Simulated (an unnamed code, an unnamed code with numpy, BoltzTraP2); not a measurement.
# Strain and the band edges of MgI2, part 2 of 2

What does a small strain do to the gap and valleys of MgI2?

unnamed code; DFT LDA, scalar-relativistic, plane waves, PAW.

So far. Step 5 (Strained cell: uniform, -0.5 %): The pressure is -0.69 GPa.

The database entry behind the starting cell has ideal inner coordinates that were not refined, so it need not match the best structure at ambient conditions.

## Step 9: Strained cell: along z, -0.5 % (continued)

From the run's Fermi level; bands 1 to 22 are filled. Levels at the listed points:

```csv
k1,k2,k3,band 20 (eV),band 21 (eV),band 22 (eV),band 23 (eV),band 24 (eV),band 25 (eV)
-0.4707,0.4707,-0.3159,-3.045,-2.462,-2.337,1.66,3.319,4.225
0,-0.4707,-0.3159,-3.045,-2.462,-2.337,1.66,3.319,4.225
-0.4707,0,0.3159,-3.045,-2.462,-2.337,1.66,3.319,4.225
0,0,0,-1.799,-1.799,-1.688,1.798,2.887,4.901
0.3333,0.3333,0,-3.662,-2.957,-2.957,2.108,5.717,5.719
0,0,0,-1.799,-1.799,-1.688,1.798,2.887,4.901
```

## Step 10: Deformation potentials

Levels of different cells share no zero. Differences between bands need none; single edges are taken against the potential at the nuclei and a deep semicore band.

This step: DFT LDA, scalar-relativistic, plane waves, PAW (unnamed code with numpy post-processing).

Numbers from this step:

```yaml
modulus_for_uniform_scaling_voigt: 14.3 GPa
conduction_volume_potential: 0.595 eV, from the deepest semicore band
valence_volume_potential: 0.668 eV, from the deepest semicore band
longitudinal_constants: 43, 43, 9.7 GPa, along x, y and z of the run's Cartesian frame, ions relaxed
effective_acoustic_potentials: 1.54, 4.12 eV, electrons and holes, as the scattering model takes them: the volume part, with a shear part where a uniaxial potential or b and d were obtained; below cubic symmetry the r.m.s. over the strain directions that were run, each counted once
bulk_modulus: 8.1 GPa
volume_deformation_potential_of_the_gap: -0.073 eV, dE_gap/dlnV
pressure_coefficient_of_the_gap: -408.1 meV/GPa
```

Central differences at +-0.005; hydro per unit volume strain; mean over a degenerate set; potential at the nuclei: smooth potential under a Gaussian of 0.2 Å, mean over atoms; neither reference gives absolute potentials. Deformation, by row:

```
strain        band          point  kx (Å⁻¹)  ky (Å⁻¹)  kz (Å⁻¹)  dE/d(strain), from the electrostatic potential at the nuclei (eV)  the same from the deepest semicore band (eV)  lowest branch less the mean (eV)  highest branch less the mean (eV)
 hydro  conduction  (0,0.47,0.32)    -0.714     0.412    -0.289                                                             -0.544                                         0.595                                 -                                  -
 hydro  conduction              Γ         0         0         0                                                             -3.278                                        -2.139                                 -                                  -
 hydro  conduction              K    -1.012         0         0                                                              1.816                                         2.955                                 -                                  -
 hydro     valence              Γ         0         0         0                                                             -0.471                                         0.668                                 -                                  -
    xx  conduction  (0,0.47,0.32)    -0.714     0.412    -0.289                                                              0.551                                         2.132                                 -                                  -
    xx  conduction  (0,0.47,0.32)         0    -0.825    -0.289                                                             -3.749                                        -2.169                                 -                                  -
    xx  conduction              Γ         0         0         0                                                             -4.568                                        -2.988                                 -                                  -
    xx  conduction              K    -1.012         0         0                                                              1.517                                         3.098                                 -                                  -
    xx     valence              Γ         0         0         0                                                              1.776                                         3.356                                 -                                  -
    zz  conduction  (0,0.47,0.32)    -0.714     0.412    -0.289                                                              0.118                                         0.373                                 -                                  -
    zz  conduction              Γ         0         0         0                                                             -0.707                                        -0.452                                 -                                  -
    zz  conduction              K    -1.012         0         0                                                              2.405                                          2.66                                 -                                  -
    zz     valence              Γ         0         0         0                                                              -5.01                                        -4.755                                 -                                  -
```

One per cent more volume, by uniform scaling, moves the gap of 3.37 eV by -1 meV.

## Step 11: What came out

| Item | Value |
| --- | --- |
| modulus for uniform scaling (Voigt) | 14.3 GPa |
| conduction volume potential | 0.595 eV, from the deepest semicore band |
| valence volume potential | 0.668 eV, from the deepest semicore band |
| longitudinal constants | 43, 43, 9.7 GPa, along x, y and z of the run's Cartesian frame, ions relaxed |
| effective acoustic potentials | 1.54, 4.12 eV, electrons and holes, as the scattering model takes them: the volume part, with a shear part where a uniaxial potential or b and d were obtained; below cubic symmetry the r.m.s. over the strain directions that were run, each counted once |
| bulk modulus | 8.1 GPa |
| volume deformation potential of the gap | -0.073 eV, dE_gap/dlnV |
| pressure coefficient of the gap | -408.1 meV/GPa |

**Reading.** The gap changes by -0.07 eV per unit of uniform volume strain, and by -408 meV per GPa of hydrostatic pressure. The gap hardly moves with uniform scaling of the cell. Pressure strains the axes unevenly, the soft one most, so the pressure coefficient follows from the strain along each axis and is not the volume potential over the bulk modulus. Differences between bands need no reference. Shifts of a single edge depend on the reference, and neither one used here is absolute. The order of the valleys is fragile: by their volume potentials in LDA the Γ valley drops below the k = (0, 0.47, 0.32) valley at a volume change of about +4.9 %. Spin–orbit coupling is left out, which can shift and split bands of the heavier elements. If the crystal is layered, the relaxed spacing and all that follows from it lack the dispersion forces that bind the layers. Below cubic symmetry pressure strains the axes unequally, so the pressure coefficient is built from the potentials along the axes and differs from −a/B.

Measured cost: 2.6 s on 2 threads of AMD EPYC 9R45 (Zen 5), shared host (unnamed code, relaxation of atoms and states at listed k-points, LDA, MgI2, 3 atoms, k-mesh 6×6×4, cutoff 420 eV).

[Launcher and loader lines and one remark on files are left out of these logs.]

[Logs are printed without paths, hosts, clocks, repeated set-up lines and the standing remarks that a program may print on its own settings, such as how far it seeks lower states.]

[Hosts, paths, dates, database ids (printed as entryN), source tags and the programs' standing remarks are cut or masked in the printed files.]
